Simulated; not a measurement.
# What HgS (Fm-3m) distorts into, part 2 of 3

Aim: this structure of HgS (Fm-3m) is to be tested for unstable modes, and one is followed downhill.

DFT PBEsol, scalar-relativistic, plane waves, PAW; PAW set soft_1.

So far, highest frequency on the path or at a solved wavevector (cm⁻¹): step 2 (phonons on a q mesh) 255. Also lowest frequency on the path (cm⁻¹): step 2 -130.

## Step 4: The mode frozen in, largest atomic shift 0.32 Å

The atoms are moved along the unstable eigenvector, the largest shift by 0.32 Å, with the cell fixed.

input.yaml reads:

```yaml
crystal:
  lattice:
    - [0.0, 2.7261758284, 2.7261758284]
    - [-2.7261758284, 2.7261758284, 0.0]
    - [-2.7261758284, -2.7261758284, 5.4523516568]
  atoms:
    - { symbol: Hg, position: [0.0, 1.0, 1.0] }
    - { symbol: Hg, position: [0.0, 0.5, 0.5] }
    - { symbol: S, position: [0.4169994218, 0.3330005782, 0.75] }
    - { symbol: S, position: [0.5830005782, 0.6669994218, 0.25] }
kpoints:
  mp_grid: { grid: [15, 15, 15] }
hamiltonian:
  xc: pbesol
  pseudopotentials: { kind: paw, paw: { folder: soft_1 }, xc_functional: pbe }
scf:
  occupations: { method: methfessel_paxton, width: 0.2 }
output:
  forces: true
  stress: true
  eigenvalues: true
```

Launch:

```
$ dft run input.yaml --threads 4 --pin off --max-ram 10240MiB --backend cpu --events-out ev --progress --plain --runs-dir out
```

Numbers of over 12 decimals in the logs are rounded to 6 here.

Log:

```text
[...]
Crystal: 4 atoms, lattice volume = 81.044 Å³
Basis set: ecut = 420 eV, 1617 PW (Γ), exchange–correlation on 54×54×90 points (8 copies of the dense FFT grid, shifted against one another)
Bands: 32, of which v1, the nominal top of the filled ones, is band 26 counted from 1 (25 counted from 0)
Symmetry: 4 space group operations
[...]
k-points: 904 of 3375
[...]
k-point 0: bands = [... 22 lower, 9.8885, 10.2303, 10.5771, 11.7535, 12.0541, 14.3887, 16.6588, 17.0894, ... 2 higher]
  k-point 1: bands = [... 22 lower, 9.9012, 10.0726, 10.8209, 11.7392, 12.0767, 14.4044, 16.6494, 17.1232, ... 2 higher]
  k-point 2: bands = [... 22 lower, 9.9378, 10.0087, 11.1295, 11.6978, 12.1705, 14.4450, 16.6308, 17.2175, ... 2 higher]
  k-point 903: bands = [... 22 lower, 8.3896, 8.4478, 9.7429, 11.7542, 11.9318, 14.3584, 16.0080, 16.5971, ... 2 higher]
[key lines of the parts left out:]
SCF converged after 8 iterations
Free energy (F): -29110.065753 eV
Fermi energy:    11.763571 eV
P = ⅓ Tr σ = 3.1275 GPa (31.275 kbar)
```

Elapsed: 30 s, on 4 threads of Arm Neoverse V1, shared host; peak memory 1.6 GiB.

Numbers from this step:

| Property | Result |
| --- | --- |
| pressure | 3.127 GPa |
| energy from the undistorted cell | -20.78 meV/atom |

The energy, extrapolated to zero smearing, is -20.78 meV/atom against the undistorted cell.

The run ends at a pressure of 3.13 GPa, with forces up to 0.040 eV/Å.

## Step 5: Energy along the mode, all amplitudes (two of the runs are shown above)

An imaginary frequency means negative curvature, so the energy should fall and then rise again as anharmonic terms take over.

Numbers from this step:

| Quantity | Value |
| --- | --- |
| depth at the lowest point sampled | 20.78 meV/atom |
| largest atomic shift at that point | 0.32 Å |

Table of energy from the parent by largest atomic shift:

| largest atomic shift (Å) | energy from the parent (meV/atom) |
| --- | --- |
| 0.000 | 0 |
| 0.040 | -0.731 |
| 0.080 | -2.92 |
| 0.140 | -8.52 |
| 0.220 | -16.8 |
| 0.320 | -20.8 |
| 0.450 | -4.45 |
| 0.600 | 56.5 |

Displacement at unit largest shift by atom:

| atom | x (Å) | y (Å) | z (Å) | size |
| --- | --- | --- | --- | --- |
| Hg1 | 0.000 | 0.000 | 0.000 | 0.000 |
| Hg2 | 0.000 | 0.000 | 0.000 | 0.000 |
| S3 | -0.707 | 0.000 | -0.707 | 1.000 |
| S4 | 0.707 | 0.000 | 0.707 | 1.000 |

The lowest of the steps tried is at 0.32 Å, 20.8 meV/atom below the parent; the bottom of the well need not coincide with a step.

## Step 6: Relaxing from the distorted cell

Starting from the lowest point found, all atoms and the cell are let go, so that strain and other modes of the same symmetry can join in.

input.yaml: that of step 4 with these lines changed.

```diff
@@ -21 +21,10 @@
   eigenvalues: true
+  write_density: true
+  write_potential: true
+  elf: true
+  volumetric_format: npy
+relax:
+  adjacent_minimum: "off"
+  f_tol: 0.002
+  max_steps: 120
+  cell: { stress_tol: 0.03 }
```

Log:

```text
[...]
Crystal: 4 atoms, lattice volume = 81.044 Å³
Basis set: ecut = 420 eV, 1617 PW (Γ), exchange–correlation on 54×54×90 points (8 copies of the dense FFT grid, shifted against one another)
Bands: 32, of which v1, the nominal top of the filled ones, is band 26 counted from 1 (25 counted from 0)
Symmetry: 4 space group operations
[...]
k-points: 904 of 3375
[...]
SCF iter   1: F=—  HF=-29110.193023 eV  |F-HF|=—  |Δ(HF+E_count)|=         —  Δρ=2.55e-2  dr2=5.07e-1  ethr=3.10e-3  ⟨swp⟩=7.1  Hψ=127149  notcnv=0
[...]
SCF iter   8: F=-29110.065753 eV  HF=-29110.065753 eV  |F-HF|=2.47e-10  |Δ(HF+E_count)|=   2.80e-9  S|Δr|=    0.00e0  Δρ=2.88e-6  dr2=6.25e-9  ethr=1.92e-10  ⟨swp⟩=15.5  Hψ=225723  notcnv=0
SCF 1 converged in 8 iterations: F = -29110.065753 eV  dr2 = 6.25e-9
[...]
relax step   1: F+E_penalty+E_count = -29110.06575308 eV  Δ(F+E_penalty+E_count) = +0.000e0 eV  max|allowed force component| = 2.862e-2 eV/Å  Δτ_max = 0.0000 Å  P = +3.127 GPa  Ω = 81.044 Å³  (8 SCF iters, dr2 threshold 1.00e-7 eV, accepted)
Crystal: 4 atoms, lattice volume = 86.813 Å³
Basis set: ecut = 420 eV, 1731 PW (Γ), exchange–correlation on 54×54×90 points (8 copies of the dense FFT grid, shifted against one another)
[...]
SCF iter   6: F=-29110.133589 eV  HF=-29110.133589 eV  |F-HF|=1.20e-8  |Δ(HF+E_count)|=   2.31e-7  S|Δr|=    0.00e0  Δρ=1.03e-5  dr2=1.15e-7  ethr=7.69e-10  ⟨swp⟩=12.1  Hψ=235629  notcnv=0
SCF 2 converged in 6 iterations: F = -29110.133589 eV  dr2 = 1.15e-7
relax step   2: F+E_penalty+E_count = -29110.13358859 eV  Δ(F+E_penalty+E_count) = -6.784e-2 eV  max|allowed force component| = 1.971e-1 eV/Å  Δτ_max = 0.0228 Å  P = -1.566 GPa  Ω = 86.813 Å³  energy of the carried Pulay correction = -1.419e-3 eV  (6 SCF iters, dr2 threshold 4.00e-7 eV, accepted)
Crystal: 4 atoms, lattice volume = 86.652 Å³
Basis set: ecut = 420 eV, 1717 PW (Γ), exchange–correlation on 54×54×90 points (8 copies of the dense FFT grid, shifted against one another)
[...]
SCF iter   6: F=-29110.160924 eV  HF=-29110.160924 eV  |F-HF|=1.04e-8  |Δ(HF+E_count)|=   2.68e-8  S|Δr|=    0.00e0  Δρ=5.51e-6  dr2=3.10e-8  ethr=7.69e-10  ⟨swp⟩=11.3  Hψ=222276  notcnv=0
SCF 3 converged in 6 iterations: F = -29110.160924 eV  dr2 = 3.10e-8
relax step   3: F+E_penalty+E_count = -29110.16092387 eV  Δ(F+E_penalty+E_count) = -2.734e-2 eV  max|allowed force component| = 2.165e-1 eV/Å  Δτ_max = 0.0004 Å  P = -1.137 GPa  Ω = 86.652 Å³  energy of the carried Pulay correction = -1.381e-3 eV  (6 SCF iters, dr2 threshold 4.00e-7 eV, accepted)
[... from here on, the SCF cycles and remarks between the steps are left out ...]
relax step   4: F+E_penalty+E_count = -29110.24843634 eV  Δ(F+E_penalty+E_count) = -8.751e-2 eV  max|allowed force component| = 1.131e-1 eV/Å  Δτ_max = 0.0925 Å  P = -0.030 GPa  Ω = 89.284 Å³  energy of the carried Pulay correction = -1.998e-3 eV  (6 SCF iters, dr2 threshold 4.00e-7 eV, accepted)
relax step   5: F+E_penalty+E_count = -29110.27432904 eV  Δ(F+E_penalty+E_count) = -2.589e-2 eV  max|allowed force component| = 2.151e-1 eV/Å  Δτ_max = 0.0762 Å  P = +1.976 GPa  Ω = 91.964 Å³  energy of the carried Pulay correction = -2.607e-3 eV  (6 SCF iters, dr2 threshold 4.00e-7 eV, accepted)
relax step   6: F+E_penalty+E_count = -29110.28022275 eV  Δ(F+E_penalty+E_count) = -5.894e-3 eV  max|allowed force component| = 8.214e-2 eV/Å  Δτ_max = 0.0154 Å  P = -1.166 GPa  Ω = 96.436 Å³  energy of the carried Pulay correction = -3.583e-3 eV  (5 SCF iters, dr2 threshold 4.00e-7 eV, accepted)
relax step   7: F+E_penalty+E_count = -29110.29012226 eV  Δ(F+E_penalty+E_count) = -9.900e-3 eV  max|allowed force component| = 1.174e-3 eV/Å  Δτ_max = 0.0025 Å  P = -0.002 GPa  Ω = 93.972 Å³  energy of the carried Pulay correction = -3.051e-3 eV  (5 SCF iters, dr2 threshold 4.00e-7 eV, accepted)
relax step   8: F+E_penalty+E_count = -29110.29015994 eV  Δ(F+E_penalty+E_count) = -3.768e-5 eV  max|allowed force component| = 1.205e-4 eV/Å  Δτ_max = 0.0006 Å  P = +0.002 GPa  Ω = 93.920 Å³  energy of the carried Pulay correction = -3.040e-3 eV  (5 SCF iters, dr2 threshold 8.01e-9 eV, accepted)
relax step   9: F+E_penalty+E_count = -29110.29017396 eV  Δ(F+E_penalty+E_count) = -1.402e-5 eV  max|allowed force component| = 1.317e-3 eV/Å  Δτ_max = 0.0003 Å  P = +0.002 GPa  Ω = 93.931 Å³  energy of the carried Pulay correction = -3.042e-3 eV  (4 SCF iters, dr2 threshold 3.09e-9 eV, accepted)
relax step  10: F+E_penalty+E_count = -29110.30179270 eV  Δ(F+E_penalty+E_count) = -1.162e-2 eV  max|allowed force component| = 4.376e-4 eV/Å  Δτ_max = 0.0000 Å  P = +0.226 GPa  Ω = 93.931 Å³  stress off target by 5.29e-1 GPa  SCF on the basis re-selected at this cell (its energy is not comparable with the rows above)  (7 SCF iters)
relax step  11: F+E_penalty+E_count = -29110.30411274 eV  Δ(F+E_penalty+E_count) = -2.320e-3 eV  max|allowed force component| = 2.603e-3 eV/Å  Δτ_max = 0.0056 Å  P = +0.125 GPa  Ω = 94.918 Å³  energy of the carried Pulay correction = -1.863e-4 eV  (4 SCF iters, dr2 threshold 4.00e-7 eV, accepted)
relax step  12: F+E_penalty+E_count = -29110.30467421 eV  Δ(F+E_penalty+E_count) = -5.615e-4 eV  max|allowed force component| = 3.452e-3 eV/Å  Δτ_max = 0.0047 Å  P = +0.039 GPa  Ω = 95.787 Å³  energy of the carried Pulay correction = -3.577e-4 eV  (4 SCF iters, dr2 threshold 1.47e-7 eV, accepted)
relax step  13: F+E_penalty+E_count = -29110.30466257 eV  Δ(F+E_penalty+E_count) = +1.164e-5 eV  max|allowed force component| = 8.627e-4 eV/Å  Δτ_max = 0.0003 Å  P = -0.004 GPa  Ω = 95.907 Å³  energy of the carried Pulay correction = -3.834e-4 eV  (4 SCF iters, dr2 threshold 7.30e-9 eV, accepted)
[...]
SCF iter   6: F=-29110.305038 eV  HF=-29110.305038 eV  |F-HF|=1.82e-11  |Δ(HF+E_count)|=  1.09e-11  S|Δr|=    0.00e0  Δρ=9.42e-8  dr2=1.18e-11  ethr=1.00e-12  ⟨swp⟩=7.8  Hψ=152887  notcnv=0
SCF 14 converged in 6 iterations: F = -29110.305038 eV  dr2 = 1.18e-11
relax step  14: F+E_penalty+E_count = -29110.30503779 eV  Δ(F+E_penalty+E_count) = -3.752e-4 eV  max|allowed force component| = 8.944e-4 eV/Å  Δτ_max = 0.0000 Å  P = -0.007 GPa  Ω = 95.907 Å³  stress off target by 1.24e-2 GPa  SCF on the basis re-selected at this cell (its energy is not comparable with the rows above)  (6 SCF iters)
[...]
SCF converged after 6 iterations
[...]
Free energy (F): -29110.305038 eV
[...]
Internal energy: -29110.305038 eV  (E = F + TS)
E sigma→0 (E₀):  -29110.305038 eV
Entropy (-TS):   0.000000 eV (0.000 meV/atom)
Fermi energy:    9.196580 eV
[...]
--- Forces (eV/Å), atoms counted from 1 ---
  atom   1  Hg     0.00000000     0.00000000     0.00000000
  atom   2  Hg     0.00000000     0.00000000     0.00000000
  atom   3  S     -0.00089444    -0.00000000    -0.00089444
  atom   4  S      0.00089444     0.00000000     0.00089444
  max |Σ_I F_I| component: 1.26e-29 eV/Å
--- Stress (GPa, compression-positive) ---
       -0.009005      -0.000449       0.003372
       -0.000449      -0.004170       0.000449
        0.003372       0.000449      -0.009005
  P = ⅓ Tr σ = -0.0074 GPa (-0.074 kbar)
--- Band table (eV; the first three rows and the last of 904) ---
  k-point 0: bands = [... 22 lower, 6.8558, 7.0241, 7.9980, 8.5597, 10.1092, 11.4153, 13.3524, 14.0236, ... 2 higher]
  k-point 1: bands = [... 22 lower, 6.8020, 7.1957, 8.0219, 8.5561, 10.1445, 11.4340, 13.3474, 14.0556, ... 2 higher]
  k-point 2: bands = [... 22 lower, 6.8466, 7.3537, 8.0868, 8.5454, 10.2497, 11.4859, 13.3400, 14.1447, ... 2 higher]
  k-point 903: bands = [... 22 lower, 5.9447, 6.4282, 6.8789, 8.4799, 10.1405, 11.1535, 12.7497, 12.8268, ... 2 higher]
--- Relaxed structure (12 steps of the walk, 12 accepted, 2 SCFs on fresh bases) ---
  F+E_penalty+E_count = -29110.30503779 eV   max|allowed force component| = 8.944e-4 eV/Å   (the final SCF, on the basis selected at the relaxed cell)
  cell:  # Å, volume = 95.9066 Å³
    - [0.269446, 3.125520, 2.687575]
    - [-2.687575, 3.125520, -0.269446]
    - [-2.402669, -3.379507, 5.359691]
  atoms:
    - { symbol: Hg, position: [0.0, 1.0, 1.0] }
    - { symbol: Hg, position: [0.0, 0.5, 0.5] }
    - { symbol: S, position: [0.368879, 0.381121, 0.750000] }
    - { symbol: S, position: [0.631121, 0.618879, 0.25] }
```

Run time: 7.5 min. Hardware: 4 threads; peak memory 1.9 GiB; 30 min of CPU time.

The steps of the relaxation:

| step | energy less that of the first step (eV) | largest force component (eV/Å) | pressure (GPa) | volume (Å³) |
| --- | --- | --- | --- | --- |
| 1 | 0.0000 | 0.0286 | 3.13 | 81.04 |
| 2 | -0.0678 | 0.1971 | -1.57 | 86.81 |
| 3 | -0.0952 | 0.2165 | -1.14 | 86.65 |
| 4 | -0.1827 | 0.1131 | -0.03 | 89.28 |
| 5 | -0.2086 | 0.2151 | 1.98 | 91.96 |
| 6 | -0.2145 | 0.0821 | -1.17 | 96.44 |
| 7 | -0.2244 | 0.0012 | 0.00 | 93.97 |
| 8 | -0.2244 | 0.0001 | 0.00 | 93.92 |
| 9 | -0.2244 | 0.0013 | 0.00 | 93.93 |
| 10* | -0.2360 | 0.0004 | 0.23 | 93.93 |
| 11 | -0.2384 | 0.0026 | 0.13 | 94.92 |
| 12 | -0.2389 | 0.0035 | 0.04 | 95.79 |
| 13 | -0.2389 | 0.0009 | 0.00 | 95.91 |
| 14* | -0.2393 | 0.0009 | -0.01 | 95.91 |

Relaxation steps marked * repeat the geometry before them on a plane-wave basis chosen anew for their cell, so energy and pressure can jump there.

The run keeps the 4 symmetry operations that it works with, so distortions that break them were not tested.

```csv
cell as run,before,after,change
a (Å),3.855,4.131,+7.1 %
b (Å),3.855,4.131,+7.1 %
c (Å),6.678,6.776,+1.5 %
α (°),90.00,101.43,+12.7 %
β (°),73.22,83.45,+14.0 %
γ (°),60.00,60.82,+1.4 %
volume (Å³/atom),20.26,23.98,+18.3 %
```

The atoms that moved most (Å, as changes of fractional coordinates times the final cell):

| atom | dx | dy | dz | length |
| --- | --- | --- | --- | --- |
| S4 | 0.142 | 0.000 | 0.142 | 0.201 |
| S3 | -0.142 | 0.000 | -0.142 | 0.201 |

Final coordinates:

```xyz
4
Lattice="0.2694 3.1255 2.6876 -2.6876 3.1255 -0.2694 -2.4027 -3.3795 5.3597" Properties=species:S:1:pos:R:3 pbc="T T T"
Hg   -5.0902   -0.2540    5.0902
Hg   -2.5451   -0.1270    2.5451
S    -2.7269   -0.1905    4.9085
S    -2.0939    3.0620    2.8694
```

Numbers from this step:

```
pressure          : -0.007393 GPa
volume per atom   : 23.98 Å³
gap on the k-mesh : 1.245 eV
```

Valence density in the bc plane of the conventional cell at fractional x = 0.000, with atoms of Hg and S within 0.2 Å of it. It is the smooth field of the valence electrons, not physical close to the nuclei.

Values in e/Å³, 24 rows by 14 columns, each cell a mean:
```
14  9  4  1  0  0  0  0  0  0  0  2  6 12
 7  5  2  1  0  0  0  0  0  0  0  1  3  6
 2  1  1  1  1  1  0  0  0  0  0  0  1  2
 1  1  1  1  1  1  1  1  0  0  0  0  0  0
 0  0  1  1  1  1  1  1  0  0  0  0  0  0
 0  0  1  1  1  0  1  1  1  0  0  0  0  0
 0  0  1  1  1  1  1  1  1  0  0  0  0  0
 0  0  1  1  1  1  1  1  0  0  0  0  0  0
 1  1  1  1  1  1  1  0  0  0  0  0  1  1
 4  3  1  1  0  0  0  0  0  0  0  1  2  4
11  7  3  1  0  0  0  0  0  0  0  1  5  9
16 11  5  1  0  0  0  0  0  0  0  2  7 14
14  9  4  1  0  0  0  0  0  0  0  2  6 12
 7  5  2  1  0  0  0  0  0  0  0  1  3  6
 2  1  1  0  0  0  0  0  1  1  1  1  1  2
 0  0  0  0  0  0  0  1  1  1  1  1  1  1
 0  0  0  0  0  0  1  1  1  1  1  1  1  0
 0  0  0  0  0  0  1  1  0  0  1  1  1  0
 0  0  0  0  0  0  1  1  1  1  1  1  1  0
 0  0  0  0  0  0  1  1  1  1  1  1  1  0
 1  1  0  0  0  0  0  1  1  1  1  1  1  1
 5  3  1  0  0  0  0  0  0  0  1  1  2  4
11  7  3  1  0  0  0  0  0  0  0  1  5  9
16 11  5  1  0  0  0  0  0  0  0  2  7 14
```
Columns run along b (4.2 Å), rows up along c (7.2 Å), edges of the conventional cell, whose origin can differ from the input's. Atoms in or near the plane, at fractional coordinates: Hg at (0.00, 0.00), Hg at (0.00, 0.50), S at (0.37, 0.75), S at (0.63, 0.25).

Electrostatic potential energy in the bc plane of the conventional cell at fractional x = 0.000, with atoms of Hg and S within 0.2 Å of it. With pseudopotentials it is smooth inside the atoms' cores, unlike the true potential.

Ten even steps from '_' (-40 eV) to '@' (12 eV), each cell a mean:
```
____::**@@@@@@@@@@@@%%==..__
....==##@@@@@@@@@@@@%%**--..
==++##%%%%##%%@@@@@@@@%%**==
%%%%%%**==--==##@@@@@@@@%%%%
@@@@##--......==%%@@@@@@@@@@
@@@@**....--..::##@@@@@@@@@@
@@@@##::..::..--##@@@@@@@@@@
%%%%%%++::..::**%%@@@@@@@@@@
****####******%%@@@@@@@@##**
::--++%%%%%%@@@@@@@@@@##==::
____--**@@@@@@@@@@@@%%++::__
____::**%%@@@@@@@@@@%%==..__
____::**@@@@@@@@@@@@%%==..__
..::==##@@@@@@@@@@@@%%**--..
==++##@@@@@@@@%%%%##%%##**==
%%%%@@@@@@@@%%++----++##%%%%
@@@@@@@@@@@@**::......++%%@@
@@@@@@@@@@%%++..::--..--%%@@
@@@@@@@@@@@@**....::..==%%@@
%%@@@@@@@@@@##==....--**%%%%
**##%%@@@@@@@@##****##%%##**
::--**%%@@@@@@@@@@%%%%##==::
__..--##@@@@@@@@@@@@%%++..__
____::**@@@@@@@@@@@@%%==____
```
Columns run along b (4.2 Å; values clipped at the 3rd and 97th percentile), rows up along c (7.2 Å), edges of the conventional cell, whose origin can differ from the input's. Atoms in or near the plane, at fractional coordinates: Hg at (0.00, 0.00), Hg at (0.00, 0.50), S at (0.37, 0.75), S at (0.63, 0.25).

ELF in the bc plane of the conventional cell at fractional x = 0.000, with atoms of Hg and S within 0.2 Å of it. It is the smooth field of the valence electrons, not physical close to the nuclei.

Ten even steps from '0' (0.03) to '9' (0.87), each cell a mean:
```
76432210013456
54334542112455
43357876311344
23688788731122
25785259951011
25761029972001
25772039962001
24787679841112
33478888511233
44345664212345
65433321012455
86532100013457
75532000122356
55431013443345
44321257887433
22211588888743
21003798336863
10014896003774
11004897114874
22112698668853
33311368888633
55431135665334
65532001232346
86532100012457
```
Columns run along b (4.2 Å), rows up along c (7.2 Å), edges of the conventional cell, whose origin can differ from the input's. Atoms in or near the plane, at fractional coordinates: Hg at (0.00, 0.00), Hg at (0.00, 0.50), S at (0.37, 0.75), S at (0.63, 0.25).

The distorted start has space group C2/c; the relaxation ends in C2/c.

## Step 7: The new phase in its own primitive cell

The relaxed structure is symmetrised, reduced to its primitive cell and relaxed tightly, as its phonons need.

input.yaml reads:

```yaml
crystal:
  lattice:
    - [3.5626603693, -2.0909300999, 0.0]
    - [3.5626603693, 2.0909300999, 0.0]
    - [-3.2321421988, 0.0, 6.4373088591]
  atoms:
    - { symbol: Hg, position: [0.0, 0.0, 0.0] }
    - { symbol: Hg, position: [0.0, 0.0, 0.5] }
    - { symbol: S, position: [0.6311210642, 0.3688789358, 0.75] }
    - { symbol: S, position: [0.3688789358, 0.6311210642, 0.25] }
kpoints:
  mp_grid: { grid: [8, 8, 4] }
hamiltonian:
  xc: pbesol
  pseudopotentials: { kind: paw, paw: { folder: soft_1 }, xc_functional: pbe }
scf:
  occupations: { method: fixed }
output:
  forces: true
  stress: true
  eigenvalues: true
relax:
  adjacent_minimum: "off"
  f_tol: 0.001
  max_steps: 60
  cell: { stress_tol: 0.01 }
```

Log:

```text
[...]
Crystal: 4 atoms, lattice volume = 95.907 Å³
Basis set: ecut = 420 eV, 1847 PW (Γ), exchange–correlation on 60×60×100 points (8 copies of the dense FFT grid, shifted against one another)
Bands: 32, of which v1, the nominal top of the filled ones, is band 26 counted from 1 (25 counted from 0)
Symmetry: 4 space group operations
[...]
k-points: 78 of 256
[...]
cell:  # Å, volume = 95.8938 Å³
    - [3.562857, -2.090747, 0.000390117]
    - [3.562857, 2.090747, 0.000390117]
    - [-3.231616, 3.3340005787115648e-19, 6.436308]
  atoms:
    - { symbol: Hg, position: [0, 0, 0] }
    - { symbol: Hg, position: [2.7755575615628914e-17, 2.7755575615628914e-17, 0.500000] }
    - { symbol: S, position: [0.631062, 0.368938, 0.750000] }
    - { symbol: S, position: [0.368938, 0.631062, 0.250000] }
[key lines of the parts left out:]
SCF converged after 8 iterations
Free energy (F): -29110.305356 eV
Fermi energy:    8.561294 eV
P = ⅓ Tr σ = 0.0012 GPa (0.012 kbar)
```

The job ended after 9.9 s (4 threads; peak memory 0.51 GiB; 38 s of CPU time).

Little changed from the start: no atom moved by 0.005 Å and no cell edge by 0.1 %.

This step gave:

* pressure: 0.001234 GPa
* gap on the k-mesh: 1.375 eV
* volume per atom: 23.97 Å³
* direct gap on mesh: 1.551 eV

The largest force component left is 0.49 meV/Å and the pressure is 0.001 GPa, within the tolerances set. The cell now holds 23.97 Å³/atom.

(Continued in part 3 of 3.)

[Logs are printed without paths, hosts, clocks, repeated set-up lines and the standing remarks that a program may print on its own settings, such as how far it seeks lower states.]

[Hosts, paths, dates, database ids (printed as entryN), source tags and the programs' standing remarks are cut or masked in the printed files.]
